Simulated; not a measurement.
# Br_F (+1) in a 80-atom cell of KMgF3 (Pm-3m), part 2 of 2

One charge state (+1) of a substitutional impurity in KMgF3 (Pm-3m), run in a cell of 80 host atoms with 1 F taken out and 1 Br put in.

Plane-wave PAW DFT, PBE; relaxation and single points of a defect supercell at fixed charge in a uniform background.

So far. Step 2 (Relaxation, PBE): After 80 cycles the residual stands at 0.19, against 0.21 at cycle 41 and a least value of 0.041. The cap of 80 cycles in the input ended the loop.

**4. Levels and charges at this geometry**

Level of this step: plane-wave PAW DFT, PBE; single point of a charged defect supercell on the structure relaxed with PBE.

This run also reports how far each state near the gap is spread, and the spin density at the nuclei.

The input, qp1_M1.point/input.yaml:

```yaml
crystal:
  checkpoint: "../qp1_M1.relax_smeared.run"
  host: checkpoint
total_charge: 1
basis:
  ecutwfc: 420
  xc_grid: 2
hamiltonian:
  xc: pbe
kpoints:
  mp_grid: { grid: [1, 1, 1] }
magnetization:
  spin_polarized: true
  initial_magnetization: 1
  spin_locking: { lock_magnetization: hard }
scf:
  occupations: { method: fermi_dirac, width: 0.01 }
  max_iter: 80
output:
  forces: true
  eigenvalues: true
  charged_corrections:
    epsilon: 2.07
    static_epsilon: 7.24
    defect_position: [0.375, 0.625, 0.375]
  eigenstates: { localisation: true }
  populations: true
  efg: {}
checkpoint:
  read: "../qp1_M1.relax_smeared.run"
  write: "../qp1_M1.point.run"
  compress: false
  write_wavefunctions: false
  write_every: 100000
```

The run is started by

```bash
dft run input.yaml --threads 4 --pin off --max-ram 6594MiB --backend cpu --events-out ev --progress --plain --runs-dir out
```

Numbers of over 12 decimals in the logs are rounded to 6 here.

Output:

```text
[...]
crystal.checkpoint: the structure is that of <dir>, a `relax` run, at its step 5: its result, under pbe at a charge of 1 e; 80 atoms read, 0 with a starting moment; crystal.structure_sha256 for this input is
[...]
Crystal: 80 atoms, lattice volume = 1065.921 Å³
Basis set: ecut = 420 eV, 20827 PW (Γ), exchange–correlation on 160×160×160 points (8 copies of the dense FFT grid, shifted against one another)
Bands: 400, of which v1, the nominal top of the filled ones, is band 320 counted from 1 (319 counted from 0)
Symmetry: 1 space group operations
[...]
k-points: 1
[...]
Stability of the state it starts from, as read at its close in the collinear treatment: not read negative (Ritz values of 1 − χ₀K, real part plus size of imaginary part, from 0.19 to 0.23, by its mixing steps under no symmetry); [...]
Starting moments: Σ|m| = 1 μB on 80 of 80 sites; this step starts from the density that it was given
[...]
SCF iter   1: F=—  HF=-96291.926783 eV  |F-HF|=—  |Δ(HF+E_count)|=         —  Δρ=2.05e-6 (↑4.93e-7 ↓2.05e-6)  dr2=8.55e-8  dr2_m=1.02e-8  M=1.000 μB ∫|m|=1.064 μB  β_m=0.30  ethr=4.23e-11  ⟨swp⟩=3.0  Hψ=1960  notcnv=0
[...]
SCF iter   2: F=-96291.926783 eV  HF=-96291.926783 eV  |F-HF|=4.29e-8  |Δ(HF+E_count)|=   1.21e-9  Δρ=1.09e-6 (↑4.42e-7 ↓1.09e-6)  dr2=5.83e-8  dr2_m=2.36e-9  M=1.000 μB ∫|m|=1.064 μB  ethr=1.34e-11  ⟨swp⟩=2.5  Hψ=1425  notcnv=0
SCF 1 converged in 2 iterations: F = -96291.926783 eV  dr2 = 5.83e-8
[...]
SCF converged after 2 iterations
[...]
Magnetization: 1.0000 μB (320.0000 up, 319.0000 down)
Absolute magnetization: 1.0607 μB (∫|ρ↑−ρ↓|, with the PAW one-centre terms)
[...]
Per-site moments (μB) at R_I (Å): [(-7.560305288221419e-5, 1.153979), (0.00207128, 1.092138), (-8.024353412893085e-6, 0.786876), [... 77 left out ...]
Free energy (F): -96291.926783 eV
[...]
Internal energy: -96291.912937 eV  (E = F + TS)
E sigma→0 (E₀):  -96291.919860 eV
Entropy (-TS):   -0.013846 eV (-0.173 meV/atom)
Fermi energy:    2.987700 (↑ 6.144374, ↓ 2.987700) eV
[...]
--- Forces (eV/Å), atoms counted from 1 ---
  atom   1  K     -0.00086425     0.00126413     0.00139826
  atom   2  K      0.00013187     0.00127588     0.00195582
  [... 15 atoms left out ...]
  atom  18  F      0.00130048     0.00022126    -0.00235916
  [... 5 atoms left out ...]
  atom  24  Mg     0.00128813     0.01071359     0.00406457
  [... 1 atom left out ...]
  atom  26  Br     0.00011835     0.00064763     0.00026528
  atom  27  F      0.00052312    -0.00186079    -0.00243177
  atom  28  F     -0.00140480    -0.00060791    -0.00023332
  atom  29  F      0.00095244    -0.00034408    -0.00111576
  atom  30  F     -0.00041300    -0.00051726    -0.00037470
  [... 9 atoms left out ...]
  atom  40  F     -0.00018333     0.00032146     0.00036359
  [... 26 atoms left out ...]
  atom  67  F     -0.00094340     0.00119566     0.00081154
  [... 5 atoms left out ...]
  atom  73  Mg    -0.00238298    -0.01053585    -0.00454916
  [... 7 atoms left out ...]
  max |Σ_I F_I| component: 6.64e-6 eV/Å
--- PAW observables at the nuclei: V_zz in 10²¹ V/m², potentials from the cell's mean, atoms counted from 1 ---
  [... 34 lines on atoms farther from the defect left out ...]
  atom  18  F  V_zz =    +4.308081   η = 0.7924   by run symmetry: allowed
            electrostatic potential = -736.671671 V   contact ρ = 3126.473187 e/Å³   contact ρ_s (e/Å³): all electrons +0.032759, valence +0.109192
  [... 10 lines on atoms farther from the defect left out ...]
  atom  24  Mg V_zz =    -0.644953   η = 0.0330   by run symmetry: allowed
[...]
atom  26  Br V_zz =   -23.486492   η = 0.1871   by run symmetry: allowed
[...]
atom  27  F  V_zz =    +4.324236   η = 0.7588   by run symmetry: allowed
[...]
atom  28  F  V_zz =    +4.308670   η = 0.7923   by run symmetry: allowed
[...]
atom  29  F  V_zz =    +4.355069   η = 0.7246   by run symmetry: allowed
[...]
atom  30  F  V_zz =    +4.363140   η = 0.7102   by run symmetry: allowed
[...]
atom  40  F  V_zz =    +4.363144   η = 0.7096   by run symmetry: allowed
[...]
atom  67  F  V_zz =    +4.326196   η = 0.7571   by run symmetry: allowed
[...]
atom  73  Mg V_zz =    -0.644307   η = 0.0281   by run symmetry: allowed
[...]
--- Charged-cell corrections in eV (Makov–Payne, q = +1.000 e, ε = 2.070 of the electrons, 7.240 with the ions) ---
[...]
E_corr1          = +0.983444  (monopole, q²α_M/2εL)
  F Makov-Payne    = n/a  (the rows are of the electrons' constant alone; dft place-levels tells what screens the charge)
[...]
--- Band table (eV) ---
[...]
--- Löwdin populations: 80 sites ---
  site symbol       q [e]    m [muB]
     0      K      8.1730    -0.0002
     1      K      8.1874     0.0010
  [... 15 atoms left out ...]
    17      F      7.7403     0.0491
  [... 5 atoms left out ...]
    23     Mg      8.3536    -0.0018
  [... 1 atom left out ...]
    25     Br      7.1588     0.5409
    26      F      7.7417     0.0471
    27      F      7.7403     0.0490
    28      F      7.7427     0.0458
    29      F      7.7433     0.0449
  [... 9 atoms left out ...]
    39      F      7.7433     0.0449
  [... 26 atoms left out ...]
    66      F      7.7418     0.0470
  [... 5 atoms left out ...]
    72     Mg      8.3536    -0.0018
  [... 7 atoms left out ...]
  spilling = 0.004217 (of n_electrons = 639.000000)
```

It took 23 s on 4 threads of Arm Neoverse V2, shared host; peak memory 2.4 GiB; 88 s of CPU time.

States next to the filling edge at the first k-point, on the run's own zero (eigenstates.tsv). The participation number counts the atoms that a state is spread over, of 80; bands count from 0.

```tsv
spin	band	energy (eV)	occupation	participation	largest share on	share
down	314	2.528	1.00	16.4	F45	0.07
down	315	2.570	1.00	27.6	F50	0.05
down	316	2.583	1.00	28.2	F59	0.05
down	317	2.826	1.00	7.7	Br26	0.31
down	318	2.987	0.52	3.7	Br26	0.49
down	319	2.989	0.48	3.6	Br26	0.49
down	320	9.616	0.00	79.5	F15	0.01
down	321	11.831	0.00	38.7	F16	0.06
down	322	11.836	0.00	38.9	F46	0.06
down	323	11.877	0.00	37.5	F76	0.07
down	324	11.883	0.00	33.3	F15	0.08
up	314	2.524	1.00	16.7	F45	0.07
up	315	2.566	1.00	26.7	F50	0.05
up	316	2.578	1.00	27.3	F59	0.05
up	317	2.646	1.00	7.3	Br26	0.30
up	318	2.663	1.00	6.9	Br26	0.31
up	319	2.675	1.00	8.1	Br26	0.29
up	320	9.611	0.00	79.5	F15	0.01
up	321	11.822	0.00	38.7	F16	0.06
up	322	11.827	0.00	38.8	F46	0.06
up	323	11.863	0.00	37.4	F6	0.07
up	324	11.877	0.00	33.4	F15	0.08
```

Löwdin populations of the atoms near the centre, and their excess over far atoms of the same element, which can also hold differences between inequivalent host sites (the log counts sites from 0):

```tsv
atom	distance from the centre (Å)	electrons	excess
Br26	0.00	7.159	-
Mg24	2.43	8.354	0.025
Mg73	2.44	8.354	0.025
F28	2.97	7.740	-0.030
F29	2.97	7.743	-0.027
F27	2.97	7.742	-0.028
F18	2.97	7.740	-0.030
F67	2.97	7.742	-0.028
```

The largest moments in the atoms' spheres: Br26 0.35, F18 0.05, F28 0.05, F27 0.05, F67 0.05, F49 0.04 μB.

Contact couplings A = (2/3) μ0 ge μB gN μN ρs / (2S h), for each element's most abundant magnetic isotope:

```tsv
atom	isotope	distance from the centre (Å)	contact spin density (e/Å³)	A (MHz)
Br26	79Br	0.00	-0.289	-48.2
F18	19F	2.97	0.0328	20.4
F28	19F	2.97	0.0327	20.4
F27	19F	2.97	0.0310	19.4
F67	19F	2.97	0.0309	19.3
F49	19F	2.98	0.0294	18.4
F29	19F	2.97	0.0294	18.3
F30	19F	2.98	0.0286	17.8
F40	19F	2.97	0.0286	17.8
F16	19F	5.73	0.00882	5.5
```

From the caveats of place-levels on the PBE run of this state at the zone centre alone, each cut to its opening words:

- charge +1 (1 μB): how wide its charge is, is not read beside other atoms or cores, and a band state would take no correction
- charge +1 (1 μB): its only k-point is the zone centre, where a defect's energies can be off by tenths of an eV or more
- charge +1 (1 μB): its alignment with the host at atomic sites is doubtful: the mean over the far sites moves by -0.0543 eV from their farther parts to their nearer, more than [...]
- charge +1 (1 μB): its displacements don't fall off away from the defect: farther atoms stand 0.058 Å off the host's places

**5. What came out**

```json
{"charge": "+1", "total moment": "1.00 μB, locked in the input", "energy gained in the first finished relaxation of this state as set up": "4.28 eV, from the randomly displaced start", "largest displacement from the ideal sites": "0.41 Å", "neighbours of Br26": "Mg 2.44, Mg 2.44, F 2.97, F 2.97, F 2.97, F 2.97, F 2.97, F 2.97, F 2.97, F 2.98 Å", "correction by place-levels, image charge and alignment (PBE)": "0.41 eV", "move of Br26 off its site": "0.00 Å", "states at the filling edge": "filled in part", "largest moment in an atom's sphere": "0.35 μB on Br26"}
```

**Reading.** At charge +1 the cell relaxes by 4.28 eV from its start (a figure that depends in part on that start) in its first finished relaxation; after the last one (PBE) atoms stand up to 0.41 Å from the ideal sites. place-levels (PBE) holds charge +1 at 1 μB, and puts (+1/0) at 0.54 eV above the valence top, with a gap of 6.96 eV. The energy fell by 4.276 eV from the randomly displaced start; against the sites as typed, Mg24 ends farthest off, by 0.41 Å, once the mean shift is taken out. Under PBE at the zone centre alone, some levels at the filling edge are filled in part, under a smearing of 0.01 eV. Fixed occupations did not converge here, and a width of 0.01 eV did. Limits: sampling at the zone centre alone can move energies of charged and open-shell states by tenths of an eV or more in cells of this size; PBE makes the gap too small and tends to spread out bound carriers.

[Logs are printed without paths, hosts, clocks, repeated set-up lines and the standing remarks that a program may print on its own settings, such as how far it seeks lower states.]

[Hosts, paths, dates, database ids (printed as entryN), source tags and the programs' standing remarks are cut or masked in the printed files.]

[A defect's name tells the site on which it was built; relaxed atoms can leave that site.]

[For some hosts the program warned that the k-mesh of the response run may be too coarse for force constants and the static dielectric constant; such warnings are not shown here.]
